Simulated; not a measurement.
## CSO: band edges, effective masses and transport

Aim: where do the bands of CSO have their extrema, how heavy are electrons and holes, and what Seebeck coefficient follows?

Main program and level: unnamed code; DFT PBEsol, scalar-relativistic, plane waves, PAW; PAW set soft_1.

**1. The structure**

Symmetry: R3m, No. 160, trigonal system. The conventional cell has a = 6.588 Å, b = 6.588 Å, c = 6.071 Å, α = 90.00°, β = 90.00°, γ = 120.00°. Nearest to C lie 1 O at 1.18 Å and 1 S at 1.56 Å. Nearest to S lie 1 C at 1.56 Å. O has 1 C at 1.18 Å nearest. Farther neighbours and most contacts between anions are not listed.

**2. A first look on a coarse mesh**

A coarse mesh with broad smearing shows cheaply whether there is a gap and how far the cell is from rest. The later settings follow from it.

input.yaml reads:

```yaml
crystal:
  lattice:
    - [3.293989, 1.901785, 2.02352]
    - [-3.293989, 1.901785, 2.02352]
    - [0.0, -3.803571, 2.02352]
  atoms:
    - { symbol: C, position: [0.797703, 0.797703, 0.797703] }
    - { symbol: S, position: [0.541004, 0.541004, 0.541004] }
    - { symbol: O, position: [0.991493, 0.991493, 0.991493] }
kpoints:
  mp_grid: { grid: [6, 6, 6] }
hamiltonian:
  xc: pbesol
  pseudopotentials: { kind: paw, paw: { folder: soft_1 }, xc_functional: pbe }
scf:
  occupations: { method: gaussian, width: 0.1 }
output:
  forces: true
  stress: true
  eigenvalues: true
```

Command:

```
> dft run input.yaml --threads 4 --pin off --max-ram 10240MiB --backend cpu --events-out ev --progress --plain --runs-dir out
```

Numbers of over 12 decimals in the logs are rounded to 6 here.

Output:

```text
Engine: dft, aarch64-unknown-linux-gnu
Pseudopotentials: kind: paw
Pseudopotential: C, paw, valence charge 4, recommended cutoff 420 eV (normal), soft_1/C.paw
Pseudopotential: S, paw, valence charge 6, recommended cutoff 420 eV (normal), soft_1/S.paw
Pseudopotential: O, paw, valence charge 6, recommended cutoff 420 eV (normal), soft_1/O.paw
Functional definition: PBEsol
  exchange = pbesol_x
  correlation = pbesol_c
Crystal: 3 atoms, lattice volume = 76.058 Å³
Basis set: ecut = 420 eV, 1453 PW (Γ), exchange–correlation on 60×60×60 points (8 copies of the dense FFT grid, shifted against one another)
Bands: 12, of which v1, the nominal top of the filled ones, is band 8 counted from 1 (7 counted from 0)
Symmetry: 6 space group operations
Space group: R3m (ITA 160), of the structure as read, at distance tolerance 4.2e-5 Å
k-points: 32 of 216 (time reversal used)
Non-local potential: C, projectors of the file, l = 0: 2, l = 1: 2, l = 2: 1
Non-local potential: S, projectors of the file, l = 0: 2, l = 1: 2, l = 2: 1
Non-local potential: O, projectors of the file, l = 0: 2, l = 1: 2, l = 2: 1
PAW form: soft (Blöchl's): semilocal exchange-correlation on the pseudo side does not see the compensation charge
PAW frozen core: C, regenerated for the run's functional, and the local potential with it (the file was generated under x = pbe(κ = 0.804, μ = 0.219515), c = pbe(β = 0.066725))
PAW frozen core: S, regenerated for the run's functional, and the local potential with it (the file was generated under x = pbe(κ = 0.804, μ = 0.219515), c = pbe(β = 0.066725))
PAW frozen core: O, regenerated for the run's functional, and the local potential with it (the file was generated under x = pbe(κ = 0.804, μ = 0.219515), c = pbe(β = 0.066725))
PAW one-centre angular grid: C, 110 points (default); XC on 64 Gauss nodes
PAW one-centre angular grid: S, 110 points (default); XC on 64 Gauss nodes
PAW one-centre angular grid: O, 110 points (default); XC on 64 Gauss nodes
Initial density: superposition of atomic densities (chi_scale 0.1, normalization cell, long waves kept (reshape's long-wave potential 0.09 eV rms))
Initial wavefunctions: pseudopotential atomic-orbital guess
Functional: x = pbesol(κ = 0.804, μ = 0.123457), c = pbesol(β = 0.046)
SCF iter   1: F=—  HF=-1692.048801 eV  |F-HF|=—  |Δ(HF+E_count)|=         —  Δρ=5.71e-2  dr2=2.42e0  ethr=3.10e-3  ⟨swp⟩=6.4  Hψ=2990  notcnv=0
preconditioner: auto → none  [insulator: Δε(μ)=5.207 eV  Ē_g=11.543 eV  σ=0.100 eV  W_gap=1.00  n_scr=12 (ndim 8)  ℏωp=15.9 eV  f_vac=0.111  D(μ)=0.00/eV (n_scr^D=0)  ε∞_Penn≈2.9]
SCF iter   2: F=—  HF=-1691.490795 eV  |F-HF|=—  |Δ(HF+E_count)|=   5.58e-1  Δρ=3.84e-2  dr2=9.69e-1  ethr=3.10e-3  ⟨swp⟩=3.0  Hψ=1152  notcnv=0
SCF iter   3: F=—  HF=-1691.347392 eV  |F-HF|=—  |Δ(HF+E_count)|=   1.43e-1  Δρ=2.29e-2  dr2=2.94e-1  ethr=3.10e-3  ⟨swp⟩=2.9  Hψ=1086  notcnv=0
SCF iter   4: F=—  HF=-1691.299131 eV  |F-HF|=—  |Δ(HF+E_count)|=   4.83e-2  Δρ=8.81e-3  dr2=3.59e-2  ethr=1.84e-3  ⟨swp⟩=2.0  Hψ=624  notcnv=0
SCF iter   5: F=—  HF=-1691.294540 eV  |F-HF|=—  |Δ(HF+E_count)|=   4.59e-3  Δρ=3.30e-3  dr2=7.90e-3  ethr=2.24e-4  ⟨swp⟩=2.9  Hψ=692  notcnv=0
SCF iter   6: F=—  HF=-1691.293273 eV  |F-HF|=—  |Δ(HF+E_count)|=   1.27e-3  Δρ=6.74e-4  dr2=2.54e-4  ethr=4.94e-5  ⟨swp⟩=1.0  Hψ=384  notcnv=0
SCF iter   7: F=—  HF=-1691.293302 eV  |F-HF|=—  |Δ(HF+E_count)|=   2.87e-5  Δρ=1.53e-4  dr2=1.24e-5  ethr=1.59e-6  ⟨swp⟩=2.8  Hψ=645  notcnv=0
SCF iter   8: F=—  HF=-1691.293304 eV  |F-HF|=—  |Δ(HF+E_count)|=   2.45e-6  Δρ=2.33e-5  dr2=5.11e-7  ethr=7.74e-8  ⟨swp⟩=2.0  Hψ=626  notcnv=0
SCF iter   9: F=-1691.293304 eV  HF=-1691.293304 eV  |F-HF|=8.28e-9  |Δ(HF+E_count)|=   9.28e-8  Δρ=5.87e-6  dr2=2.31e-8  ethr=6.25e-10  ⟨swp⟩=8.0  Hψ=2297  notcnv=0
SCF 1 converged in 9 iterations: F = -1691.293304 eV  dr2 = 2.31e-8
  greatest PAW one-centre occupation: 0.882 electrons in one spin orbital (limit 2), on the O atom at site 2 (counted from 0), in its partial waves of l = 0
SCF converged after 9 iterations
Free energy (F): -1691.293304 eV
Harris-Foulkes:  -1691.293304 eV  (|F-HF|=8.28e-9)
Internal energy: -1691.293304 eV  (E = F + TS)
E sigma→0 (E₀):  -1691.293304 eV
Fermi energy:    0.675213 eV
--- Per-component energies (eV) ---
  E_band       = -136.249835
  E_kinetic    = 353.895506
  E_local      = -1036.725047  (includes V_loc(G=0)·N_el)
  E_nonlocal   = 112.757519
  E_hartree    = 359.333271
  E_xc         = -200.325922
  E_vxc        = -223.995061  (∫ρ·V_xc dr)
  E_paw        = -845.340556  (= ΣΔE_a)
  E_vpaw       = -60.847371  (= ΣTr[D̂ρ^β])
  E_aug_tail   = 0.000783  (compensation charges beyond the density's cutoff)
  E_ewald      = -435.007197
  E_core_change = 0.118338  (= ΣΔE_core)
  E_smearing   = -0.000000  (= −TS)
  E_closure    = 0.000000  (closes the sum)
  Σ components = -1691.293304   (vs F -1691.293304, Δ=0.00e0)
--- Forces (eV/Å), atoms counted from 1 ---
  atom   1  C     -0.00000000    -0.00000009     1.04968201
  atom   2  S      0.00000000     0.00000001    -0.12878052
  atom   3  O      0.00000000     0.00000008    -0.92093125
  max |Σ_I F_I| component: 2.98e-5 eV/Å
--- Stress (GPa, compression-positive) ---
       -0.039781      -0.000000      -0.000000
       -0.000000      -0.039781       0.000000
       -0.000000       0.000000      -1.996006
  P = ⅓ Tr σ = -0.6919 GPa (-6.919 kbar)
--- Band table (eV; the first three rows and the last of 32) ---
  k-point 0: bands = [... 4 lower, -5.8958, -5.8031, -1.9117, -1.9117, 3.1689, 3.1689, 3.8304, 6.7857]
  k-point 1: bands = [... 4 lower, -5.8994, -5.8661, -1.9900, -1.8788, 3.1983, 3.2599, 4.2927, 6.7663]
  k-point 2: bands = [... 4 lower, -5.9636, -5.9062, -2.1365, -1.8116, 3.2565, 3.5467, 5.3137, 6.7333]
  k-point 31: bands = [... 4 lower, -6.2272, -6.2272, -2.2605, -2.2605, 3.9090, 3.9090, 5.7959, 7.8017]
```

Elapsed: 1.5 s, on 4 threads of Arm Neoverse V2, shared host; peak memory 0.33 GiB.

Numbers from this step:

- free energy: -1691.2933 eV
- pressure: -0.6919 GPa
- energy per atom: -563.7644 eV
- volume per atom: 25.35 Å³/atom
- VBM k: 0, 0, -0.5
- CBM k: 0, 0.1667, -0.1667
- gap on the ground-state mesh: 4.907 eV
- direct gap on the ground-state mesh: 5.045 eV

Force by atom:

```
atom  x (eV/Å)  y (eV/Å)  z (eV/Å)  size
  C1      0.00      0.00      1.05  1.05
  S2      0.00      0.00     -0.13  0.13
  O3      0.00      0.00     -0.92  0.92
```

The cell starts near rest (-0.7 GPa), and the mesh shows a gap of 4.91 eV.

**3. Rough relaxation**

The start is far from rest, so a rough relaxation on the coarse mesh comes first.

Edit input.yaml of step 2 so:

```diff
@@ -20 +20,6 @@
   eigenvalues: true
+relax:
+  adjacent_minimum: "off"
+  f_tol: 0.05
+  max_steps: 80
+  cell: { stress_tol: 0.5 }
```

Output:

```text
[...]
Crystal: 3 atoms, lattice volume = 76.058 Å³
Basis set: ecut = 420 eV, 1453 PW (Γ), exchange–correlation on 60×60×60 points (8 copies of the dense FFT grid, shifted against one another)
Bands: 12, of which v1, the nominal top of the filled ones, is band 8 counted from 1 (7 counted from 0)
Symmetry: 6 space group operations
[...]
k-points: 32 of 216 (time reversal used)
[...]
SCF iter   1: F=—  HF=-1692.048801 eV  |F-HF|=—  |Δ(HF+E_count)|=         —  Δρ=5.71e-2  dr2=2.42e0  ethr=3.10e-3  ⟨swp⟩=6.4  Hψ=2990  notcnv=0
[...]
SCF iter   9: F=-1691.293304 eV  HF=-1691.293304 eV  |F-HF|=8.27e-9  |Δ(HF+E_count)|=   9.26e-8  Δρ=5.87e-6  dr2=2.31e-8  ethr=6.25e-10  ⟨swp⟩=8.0  Hψ=2296  notcnv=0
SCF 1 converged in 9 iterations: F = -1691.293304 eV  dr2 = 2.31e-8
[...]
relax step   1: F+E_penalty+E_count = -1691.29330396 eV  Δ(F+E_penalty+E_count) = +0.000e0 eV  max|allowed force component| = 1.050e0 eV/Å  Δτ_max = 0.0000 Å  P = -0.692 GPa  Ω = 76.058 Å³  (9 SCF iters, dr2 threshold 1.00e-7 eV, accepted)
Crystal: 3 atoms, lattice volume = 75.626 Å³
[...]
iter 1 solved again at ethr=7.07e-6 eV; its pass at ethr=3.10e-3 eV (dr2=1.13e-3 eV) is discarded
[...]
SCF iter   6: F=-1691.298687 eV  HF=-1691.298687 eV  |F-HF|=6.91e-8  |Δ(HF+E_count)|=   1.64e-8  Δρ=1.01e-5  dr2=9.44e-8  ethr=1.87e-9  ⟨swp⟩=5.5  Hψ=1697  notcnv=0
SCF 2 converged in 6 iterations: F = -1691.298687 eV  dr2 = 9.44e-8
[...]
relax step   2: F+E_penalty+E_count = -1691.29868660 eV  Δ(F+E_penalty+E_count) = -5.383e-3 eV  max|allowed force component| = 2.957e-1 eV/Å  Δτ_max = 0.0036 Å  P = -0.068 GPa  Ω = 75.626 Å³  energy of the carried Pulay correction = +4.383e-4 eV  (6 SCF iters, dr2 threshold 3.00e-7 eV, accepted)
Crystal: 3 atoms, lattice volume = 75.218 Å³
[...]
SCF iter   5: F=-1691.299548 eV  HF=-1691.299548 eV  |F-HF|=6.42e-8  |Δ(HF+E_count)|=   1.84e-7  Δρ=2.53e-5  dr2=2.15e-7  ethr=1.87e-9  ⟨swp⟩=4.4  Hψ=1853  notcnv=0
SCF 3 converged in 5 iterations: F = -1691.299548 eV  dr2 = 2.15e-7
relax step   3: F+E_penalty+E_count = -1691.29954769 eV  Δ(F+E_penalty+E_count) = -8.611e-4 eV  max|allowed force component| = 3.707e-2 eV/Å  Δτ_max = 0.0037 Å  P = +0.027 GPa  Ω = 75.218 Å³  energy of the carried Pulay correction = +8.549e-4 eV  (5 SCF iters, dr2 threshold 3.00e-7 eV, accepted)
[...]
SCF iter   1: F=—  HF=-1691.298767 eV  |F-HF|=—  |Δ(HF+E_count)|=         —  Δρ=6.17e-5  dr2=7.81e-7  ethr=1.06e-5  ⟨swp⟩=2.4  Hψ=3892  notcnv=0
eigensolver tolerance schedule: the retry pair's looser diagonalisation over-reported the residual by 2173.02 of it (diagonalisation noise at an unbounded share of the residual, at the tolerance the schedule requests for it); recorded, not acted on — ethr = c·dr2/N_el stays at c = 1.0e-1
[...]
SCF iter   2: F=—  HF=-1691.298775 eV  |F-HF|=—  |Δ(HF+E_count)|=   7.49e-6  Δρ=3.22e-5  dr2=5.61e-7  ethr=4.88e-9  ⟨swp⟩=3.5  Hψ=866  notcnv=0
[...]
SCF iter   6: F=-1691.298775 eV  HF=-1691.298775 eV  |F-HF|=2.77e-10  |Δ(HF+E_count)|=   1.78e-9  Δρ=5.48e-7  dr2=3.39e-10  ethr=1.87e-11  ⟨swp⟩=5.2  Hψ=1599  notcnv=0
SCF 4 converged in 6 iterations: F = -1691.298775 eV  dr2 = 3.39e-10
relax step   4: F+E_penalty+E_count = -1691.29877455 eV  Δ(F+E_penalty+E_count) = +7.731e-4 eV  max|allowed force component| = 3.746e-2 eV/Å  Δτ_max = 0.0000 Å  P = +0.008 GPa  Ω = 75.218 Å³  stress off target by 8.96e-2 GPa  SCF on the basis re-selected at this cell (its energy is not comparable with the rows above)  (6 SCF iters)
basis re-selected at this cell: Δ(F+E_penalty+E_count) = +7.731e-4 eV, ΔP = -0.019 GPa vs the last step (what re-selecting the basis moved, of the pressure what is left beyond the Pulay correction that the steps carried, after the strain that the cell walked since its last selection, with what the two solves' SCF thresholds leave and, on support functions, any second-order correction that the steps lacked; it is no m [...]
SCF converged after 6 iterations
Free energy (F): -1691.298775 eV
[...]
Internal energy: -1691.298775 eV  (E = F + TS)
E sigma→0 (E₀):  -1691.298775 eV
Fermi energy:    0.772619 eV
[...]
--- Forces (eV/Å), atoms counted from 1 ---
  atom   1  C      0.00000000    -0.00000000     0.01520470
  atom   2  S     -0.00000000     0.00000000    -0.03745219
  atom   3  O      0.00000000    -0.00000000     0.02226558
  max |Σ_I F_I| component: 1.81e-5 eV/Å
--- Stress (GPa, compression-positive) ---
       -0.032737      -0.000000       0.000000
       -0.000000      -0.032737      -0.000000
        0.000000      -0.000000       0.089629
  P = ⅓ Tr σ = 0.0081 GPa (0.081 kbar)
--- Band table (eV; the first three rows and the last of 32) ---
  k-point 0: bands = [... 4 lower, -5.9406, -5.7361, -1.8159, -1.8159, 3.2681, 3.2681, 3.9087, 6.8632]
  k-point 1: bands = [... 4 lower, -5.9440, -5.8260, -1.9007, -1.7828, 3.3004, 3.3620, 4.3784, 6.8420]
  k-point 2: bands = [... 4 lower, -5.9590, -5.9503, -2.0579, -1.7155, 3.3646, 3.6599, 5.4066, 6.8057]
  k-point 31: bands = [... 4 lower, -6.2676, -6.2095, -2.1905, -2.1905, 4.0325, 4.0325, 5.8521, 7.8690]
--- Relaxed structure (3 steps of the walk, 3 accepted, 1 SCFs on fresh bases) ---
  F+E_penalty+E_count = -1691.29877455 eV   max|allowed force component| = 3.746e-2 eV/Å   (the final SCF, on the basis selected at the relaxed cell)
  cell:  # Å, volume = 75.2179 Å³
    - [3.283717, 1.895855, 2.013721]
    - [-3.283717, 1.895855, 2.013721]
    - [1.0028177283424085e-18, -3.791710, 2.013721]
  atoms:
    - { symbol: C, position: [0.798574, 0.798574, 0.798574] }
    - { symbol: S, position: [0.540072, 0.540072, 0.540072] }
    - { symbol: O, position: [0.991554, 0.991554, 0.991554] }
```

It took 4 s on 4 threads; peak memory 0.36 GiB; 15 s of CPU time.

Step by step:

```
step  energy less that of the first step (eV)  largest force component (eV/Å)  pressure (GPa)  volume (Å³)
   1                                   0.0000                          1.0497           -0.69        76.06
   2                                  -0.0054                          0.2957           -0.07        75.63
   3                                  -0.0062                          0.0371            0.03        75.22
  4*                                  -0.0055                          0.0375            0.01        75.22
```

Relaxation steps marked * repeat the geometry before them on a plane-wave basis chosen anew for their cell, so energy and pressure can jump there.

Forces are held to the 6 operations that the run works with; a distortion that breaks them can't arise in this run.

```
conventional cell, symmetrised  before  after  change
                         a (Å)   6.588  6.567  -0.3 %
                         b (Å)   6.588  6.567  -0.3 %
                         c (Å)   6.071  6.041  -0.5 %
              volume (Å³/atom)   25.35  25.07  -1.1 %
```

Final coordinates:

```xyz
3
Lattice="3.2837 1.8959 2.0137 -3.2837 1.8959 2.0137 0.0000 -3.7917 2.0137" Properties=species:S:1:pos:R:3 pbc="T T T"
C     0.0000    0.0000    4.8243
S     0.0000    0.0000    3.2627
O     0.0000    0.0000    5.9901
```

Numbers from this step:

```
free energy                         : -1691.2988 eV
pressure                            : 0.008052 GPa
energy per atom                     : -563.7663 eV
volume per atom                     : 25.07 Å³/atom
gap on the ground-state mesh        : 4.909 eV
direct gap on the ground-state mesh : 5.050 eV
```

The relaxation ends with a largest force component of 0.037 eV/Å and a pressure of 0.01 GPa.

[end of part 1 of 4]

[Launcher and loader lines and one remark on files are left out of these logs.]

[Logs are printed without paths, hosts, clocks, repeated set-up lines and the standing remarks that a program may print on its own settings, such as how far it seeks lower states.]

[Hosts, paths, dates, database ids (printed as entryN), source tags and the programs' standing remarks are cut or masked in the printed files.]
